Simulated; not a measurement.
# The antisite Mg_B in MgB2C2 (Pnnm) at charge 0, part 2 of 3

Aim: the structure, spin and electronic states of Mg_B in MgB2C2 (Pnnm) with charge 0. The model is a cell of 80 host atoms with 1 B taken out and 1 Mg put in.

Plane-wave PAW DFT, PBEsol, r2SCAN and LDA; relaxation and single points of a defect supercell.

So far: The starting structure; Geometry, PBEsol.

**3. Single point**

Level of this step: plane-wave PAW DFT, PBEsol; single point of a neutral defect supercell on the structure relaxed with PBEsol.

The relaxed structure is kept and the sampling changed to a 2×2×2 shifted mesh. This run also reports how far each state near the gap is spread, and the spin density at the nuclei.

The sampling is now a 2×2×2 shifted mesh.

File q0_M1.point/input.yaml:

```yaml
crystal:
  checkpoint: "../q0_M1.relax.run"
  host: checkpoint
basis:
  ecutwfc: 420
  xc_grid: 2
hamiltonian:
  xc: pbesol
kpoints:
  mp_grid: { grid: [2, 2, 2], shift: [0.5, 0.5, 0.5] }
magnetization:
  spin_polarized: true
  initial_magnetization: 1
  spin_locking: { lock_magnetization: hard }
scf:
  occupations: { method: fermi_dirac, width: 0.01 }
  max_iter: 100
output:
  forces: true
  eigenvalues: true
  charged_corrections:
    epsilon: [10.49, 6.47, 9.37]
    static_epsilon: [15.98, 10.31, 13.23]
    defect_position: [0.423087, 0.806538, 0.5]
  eigenstates: { localisation: true }
  populations: true
  efg: {}
  band_densities: [{ bands: [v1, v1] }, { bands: [c1, c1] }]
  write_density: true
  write_potential: true
  volumetric_format: npy
  elf: true
checkpoint:
  read: "../q0_M1.relax.run"
  write: "../q0_M1.point.run"
  compress: false
  write_wavefunctions: false
  write_every: 100000
```

The run is started by

```console
dft run input.yaml --threads 4 --pin off --max-ram 6594MiB --backend cpu --events-out ev --progress --plain --runs-dir out
```

Numbers of over 12 decimals in the logs are rounded to 6 here.

What it wrote:

```text
[...]
crystal.checkpoint: the structure is that of <dir>, a `relax` run, at its step 10: its result, under pbesol at a charge of 0 e; 80 atoms read, 0 with a starting moment; crystal.structure_sha256 for this input is
[...]
Crystal: 80 atoms, lattice volume = 732.606 Å³
Basis set: ecut = 420 eV, 14317 PW (Γ), exchange–correlation on 120×120×150 points (8 copies of the dense FFT grid, shifted against one another)
Bands: 276, of which v1, the nominal top of the filled ones, is band 196 counted from 1 (195 counted from 0)
Symmetry: 1 space group operations
[...]
k-points: 4 of 8 (time reversal used)
[...]
Stability of the state it starts from, as read at its close in the collinear treatment: not read negative (Ritz values of 1 − χ₀K, real part plus size of imaginary part, from 1.1 to 1.8, by its mixing steps under no symmetry); [...]
Starting moments: Σ|m| = 1 μB on 80 of 80 sites; this step starts from the density that it was given
[...]
iter 1 solved again at ethr=2.40e-5 eV; its pass at ethr=3.10e-3 eV (dr2=9.37e-2 eV) is discarded
[...]
SCF iter   9: F=-45138.962596 eV  HF=-45138.962596 eV  |F-HF|=9.97e-10  |Δ(HF+E_count)|=   1.22e-8  Δρ=4.52e-7 (↑4.33e-7 ↓4.52e-7)  dr2=6.70e-9  dr2_m=1.52e-10  M=1.000 μB ∫|m|=1.084 μB  ethr=1.77e-11  ⟨swp⟩=7.0  Hψ=10134  notcnv=0
SCF 1 converged in 9 iterations: F = -45138.962596 eV  dr2 = 6.70e-9
[...]
SCF converged after 9 iterations
[...]
Magnetization: 1.0000 μB (196.0000 up, 195.0000 down)
Absolute magnetization: 1.0856 μB (∫|ρ↑−ρ↓|, with the PAW one-centre terms)
[...]
Per-site moments (μB) at R_I (Å): [(0.00118547, 0.939309), (0.000102966, 0.947170), (0.000588062, 0.951544), [... 77 left out ...]
Free energy (F): -45138.962596 eV
[...]
Internal energy: -45138.962593 eV  (E = F + TS)
E sigma→0 (E₀):  -45138.962595 eV
Entropy (-TS):   -0.000003 eV (-0.000 meV/atom)
Fermi energy:    8.712709 (↑ 9.041657, ↓ 8.712707) eV
[...]
--- Forces (eV/Å), atoms counted from 1 ---
  atom   1  Mg    -0.02308026    -0.00436941    -0.00501198
  atom   2  Mg     0.00938742    -0.03244281     0.01183381
  [... 19 atoms left out ...]
  atom  22  Mg    -0.01718467    -0.03036439     0.02479862
  [... 5 atoms left out ...]
  atom  28  B      0.06732693    -0.08541817     0.01375944
  [... 5 atoms left out ...]
  atom  34  C     -0.06221877     0.03801469    -0.05820659
  [... 7 atoms left out ...]
  atom  42  Mg    -0.01873578    -0.03075638    -0.02583081
  [... 1 atom left out ...]
  atom  44  Mg    -0.05312199     0.04840726    -0.00065288
  [... 3 atoms left out ...]
  atom  48  B      0.06848069    -0.08544672    -0.01537188
  atom  49  Mg     0.08246621     0.05108854    -0.00009988
  [... 4 atoms left out ...]
  atom  54  C     -0.06168056     0.03728271     0.05759724
  [... 4 atoms left out ...]
  atom  59  C      0.01916373    -0.11320625     0.00001462
  [... 9 atoms left out ...]
  atom  69  B      0.13684303     0.02438941     0.03669342
  [... 11 atoms left out ...]
  max |Σ_I F_I| component: 5.71e-5 eV/Å
--- PAW observables at the nuclei: V_zz in 10²¹ V/m², potentials from the cell's mean, atoms counted from 1 ---
  [... 42 lines on atoms farther from the defect left out ...]
  atom  22  Mg V_zz =    +1.577218   η = 0.8944   by run symmetry: allowed
            electrostatic potential = -1102.403282 V   contact ρ = 7762.848073 e/Å³   contact ρ_s (e/Å³): all electrons +0.015819, valence +0.016038
  [... 10 lines on atoms farther from the defect left out ...]
  atom  28  B  V_zz =    +2.922517   η = 0.1551   by run symmetry: allowed
[...]
atom  34  C  V_zz =    +1.817433   η = 0.7369   by run symmetry: allowed
[...]
atom  42  Mg V_zz =    +1.576041   η = 0.8941   by run symmetry: allowed
[...]
atom  44  Mg V_zz =    +1.256303   η = 0.7863   by run symmetry: allowed
[...]
atom  48  B  V_zz =    +2.922500   η = 0.1551   by run symmetry: allowed
[...]
atom  49  Mg V_zz =    -1.693003   η = 0.0098   by run symmetry: allowed
[...]
atom  54  C  V_zz =    +1.819176   η = 0.7327   by run symmetry: allowed
[...]
atom  59  C  V_zz =    +3.216497   η = 0.4202   by run symmetry: allowed
[...]
atom  69  B  V_zz =    +2.936343   η = 0.1142   by run symmetry: allowed
[...]
--- Band table (eV; the first three rows and the last of 8) ---
[...]
[... further k-points left out ...]
--- Löwdin populations: 80 sites ---
  site symbol       q [e]    m [muB]
     0     Mg      8.3103     0.0005
     1     Mg      8.3084    -0.0001
  [... 19 atoms left out ...]
    21     Mg      8.3550     0.0014
  [... 5 atoms left out ...]
    27      B      3.1544    -0.0058
  [... 5 atoms left out ...]
    33      C      4.9397     0.3156
  [... 7 atoms left out ...]
    41     Mg      8.3550     0.0014
  [... 1 atom left out ...]
    43     Mg      8.3528    -0.0032
  [... 3 atoms left out ...]
    47      B      3.1545    -0.0058
    48     Mg      8.4663    -0.0071
  [... 4 atoms left out ...]
    53      C      4.9402     0.3148
  [... 4 atoms left out ...]
    58      C      4.9865     0.0258
  [... 9 atoms left out ...]
    68      B      3.1538     0.0082
  [... 11 atoms left out ...]
  spilling = 0.005385 (of n_electrons = 391.000000)
--- Band densities, each state counted as filled ---
  window                                       electrons  max residual (eV)  cut levels
  bands: [v1, v1]                    1.000000 + 1.000000             9.5e-5           0
  bands: [c1, c1]                    1.000000 + 1.000000             3.8e-5           0
```

Run time: 2.2 min. Hardware: 4 threads of Arm Neoverse V2, shared host; peak memory 4.1 GiB; 8.7 min of CPU time.

In the SCF lines HF is the Harris–Foulkes energy and dr2 the Hartree energy of the density residual, in eV; the loop may stop once dr2 is under the threshold and the program's other checks hold. Hψ counts applications of the Hamiltonian.

Under PBEsol at a 2×2×2 shifted mesh the largest force component on this structure is 0.28 eV/Å, so it isn't at rest in these settings.

States next to the filling edge at the first k-point, on the run's own zero (eigenstates.tsv). The participation number counts the atoms that a state is spread over, of 80; bands count from 0.

```
spin  band  energy (eV)  occupation  participation  largest share on  share
down   189        7.385        1.00           42.0               C20   0.06
down   190        7.448        1.00           54.4               C59   0.04
down   191        7.463        1.00           41.5               C59   0.08
down   192        7.667        1.00           32.2               C37   0.04
down   193        7.736        1.00           36.8               C59   0.11
down   194        8.285        1.00           23.2               C59   0.17
down   195        8.827        0.00           10.5               C54   0.20
down   196        9.564        0.00           54.9               B51   0.04
down   197        9.799        0.00           47.2               B71   0.06
down   198        9.944        0.00           49.7               B11   0.05
down   199       10.001        0.00           47.6                B6   0.07
  up   190        7.398        1.00           57.4               C73   0.04
  up   191        7.444        1.00           37.5               C59   0.10
  up   192        7.663        1.00           36.9               C17   0.04
  up   193        7.678        1.00           33.3               C59   0.13
  up   194        8.199        1.00           28.3               C59   0.15
  up   195        8.437        1.00           12.4               C54   0.18
  up   196        9.556        0.00           55.0               B51   0.04
  up   197        9.788        0.00           47.7               B51   0.05
  up   198        9.932        0.00           49.6               B11   0.05
  up   199        9.984        0.00           47.6                B6   0.07
  up   200       10.078        0.00           46.7               B65   0.06
```

Under PBEsol at the first k-point of a 2×2×2 shifted mesh, the highest filled state is spin up, spread over 12 of 80 atoms, and the lowest empty one, 0.39 eV above it, is spin down, spread over 10 of 80 atoms.

Valence electrons by atom (Löwdin), nearest atoms first, with the excess over far atoms of the same element, which can also hold differences between inequivalent host sites (the log counts sites from 0):

```
atom  distance from the centre (Å)  electrons  excess
Mg49                          1.05      8.466   0.156
 C54                          1.74      4.940   0.299
 C34                          1.75      4.940   0.299
 C59                          1.92      4.987   0.346
Mg42                          2.27      8.355   0.045
Mg22                          2.27      8.355   0.045
Mg44                          2.62      8.353   0.043
 B48                          2.70      3.154   0.010
```

The largest moments in the atoms' spheres: C34 0.13, C54 0.13, C14 0.03, C74 0.03, C40 0.02, C80 0.02 μB.

Isotropic hyperfine couplings from the contact spin densities (Fermi contact term with core polarisation, no dipolar part), the largest:

```
atom  isotope  distance from the centre (Å)  contact spin density (e/Å³)  A (MHz)
 C34      13C                          1.75                        0.279     46.5
 C54      13C                          1.74                        0.279     46.4
 C14      13C                          4.25                       0.0754     12.6
 C74      13C                          4.24                       0.0752     12.5
 C40      13C                          4.18                       0.0639     10.6
 C80      13C                          4.17                       0.0636     10.6
 B28      11B                          2.70                      -0.0343     -7.3
 B48      11B                          2.70                      -0.0342     -7.3
Mg49     25Mg                          1.05                       -0.139      5.7
 B69      11B                          2.78                       0.0163      3.5
```

Spin density in the ab plane at fractional z = 0.500, through the centre, with atoms of Mg and B and C within 0.45 Å of it.

Ten even steps from '0' (-0.36 × 1e-2 e/Å³) to '9' (1.90 × 1e-2 e/Å³), each cell a mean:
```
111111256432111111111111
111111223321111111111111
111111121111111111111111
111111232100111111111111
111111452100111111111111
111111232111111111111111
111111111001111111111111
111111110000111111111111
111111110000001111111111
111111111000001111221111
111111111110111111332111
111111111111111111462111
111111111111111111232111
111111111111111111111111
111111111111111111111111
111111111111111111111111
111111111111111111111111
111111111111111111111111
111111111111111111111111
111122211111111111111111
111135421111111111111111
111126731111111111111111
111113675321111111111111
111111399522111111111111
```
Columns run along a (8.5 Å), rows up along b (8.5 Å). Atoms in or near the plane, at fractional coordinates: Mg at (0.95, 0.04), Mg at (0.54, 0.47), Mg at (0.31, 0.79), B at (0.92, 0.32), B at (0.08, 0.70), B at (0.58, 0.18), C at (0.23, 0.51), C at (0.72, 0.99), C at (0.28, 0.05), C at (0.79, 0.51).

Valence density in the ab plane at fractional z = 0.500, through the centre, with atoms of Mg and B and C within 0.45 Å of it. It is the smooth field of the valence electrons, not physical close to the nuclei.

Ten steps, logarithmic in the rise over the least value, from '_' (0 e/Å³) to '@' (25 e/Å³), each cell a mean:
```
==..____....::----::....____..::--====--::..--++
..________....::::....________..::------....__..
__________..----....____________..::::::..______
....______--####++..________________....______..
::......__--%%@@%%--__________________________..
::::::......++%%%%==..________________________..
::::::::..__..==++::..________________________..
..::::::::..____..____________________________..
..::------::..__________________........________
....::------::..______________..::----::..______
__..::--====--::..____::==--....::--==----..____
____..::======--..__..++%%%%==..::--====--::..__
____....--====--::..__==%%@@##::..::--====--::..
______....::----::..__..**%%##::....::--==--::..
..________........______..----..____..::----::..
..____________________........________..::::::::
..____________________........__________..::..::
::..__________________..::::::..________..::::::
....__________________..::::::....________..::::
..______........______........::..__________....
______..::----::..______..::::--::..______..::..
::____..::--==--::..____....------::......==##**
**..__..::--====--::..____..::--==----....++@@@@
##::____..::--====--....__..::--======::..--%%@@
```
Columns run along a (8.5 Å), rows up along b (8.5 Å). Atoms in or near the plane, at fractional coordinates: Mg at (0.95, 0.04), Mg at (0.54, 0.47), Mg at (0.31, 0.79), B at (0.92, 0.32), B at (0.08, 0.70), B at (0.58, 0.18), C at (0.23, 0.51), C at (0.72, 0.99), C at (0.28, 0.05), C at (0.79, 0.51).

ELF in the ab plane at fractional z = 0.500, through the centre, with atoms of Mg and B and C within 0.45 Å of it. It is the smooth field of the valence electrons, not physical close to the nuclei.

Values, 13 rows by 16 columns, each cell a mean:
```
0.19 0.07 0.33 0.50 0.59 0.75 0.85 0.68 0.28 0.47 0.71 0.42 0.53 0.57 0.13 0.19
0.17 0.23 0.17 0.11 0.26 0.25 0.32 0.32 0.18 0.15 0.41 0.58 0.57 0.32 0.08 0.08
0.40 0.43 0.35 0.15 0.34 0.32 0.15 0.14 0.12 0.05 0.05 0.11 0.14 0.06 0.06 0.23
0.21 0.07 0.36 0.34 0.18 0.28 0.14 0.19 0.15 0.05 0.04 0.07 0.07 0.03 0.08 0.32
0.37 0.39 0.72 0.77 0.47 0.16 0.14 0.23 0.14 0.06 0.17 0.45 0.53 0.38 0.16 0.23
0.42 0.76 0.85 0.59 0.63 0.49 0.13 0.11 0.18 0.08 0.36 0.65 0.49 0.66 0.59 0.27
0.27 0.55 0.70 0.28 0.41 0.63 0.21 0.22 0.32 0.31 0.24 0.65 0.31 0.52 0.79 0.54
0.29 0.21 0.47 0.61 0.63 0.48 0.14 0.06 0.24 0.33 0.12 0.45 0.76 0.88 0.81 0.61
0.32 0.11 0.07 0.17 0.22 0.12 0.05 0.13 0.24 0.21 0.10 0.15 0.45 0.51 0.16 0.15
0.34 0.11 0.05 0.10 0.06 0.03 0.08 0.30 0.38 0.37 0.35 0.15 0.13 0.33 0.32 0.31
0.20 0.07 0.20 0.55 0.53 0.28 0.10 0.25 0.17 0.04 0.34 0.42 0.17 0.11 0.23 0.32
0.09 0.07 0.36 0.66 0.45 0.64 0.52 0.23 0.40 0.66 0.86 0.78 0.56 0.10 0.27 0.25
0.31 0.09 0.41 0.63 0.27 0.58 0.87 0.54 0.34 0.73 0.75 0.36 0.61 0.38 0.28 0.29
```
Columns run along a (8.5 Å), rows up along b (8.5 Å). Atoms in or near the plane, at fractional coordinates: Mg at (0.95, 0.04), Mg at (0.54, 0.47), Mg at (0.31, 0.79), B at (0.92, 0.32), B at (0.08, 0.70), B at (0.58, 0.18), C at (0.23, 0.51), C at (0.72, 0.99), C at (0.28, 0.05), C at (0.79, 0.51).

(Part 2 of 3 ends here.)

[Logs are printed without paths, hosts, clocks, repeated set-up lines and the standing remarks that a program may print on its own settings, such as how far it seeks lower states.]

[Hosts, paths, dates, database ids (printed as entryN), source tags and the programs' standing remarks are cut or masked in the printed files.]

[A defect's name tells the site on which it was built; relaxed atoms can leave that site.]

[For some hosts the program warned that the k-mesh of the response run may be too coarse for force constants and the static dielectric constant; such warnings are not shown here.]
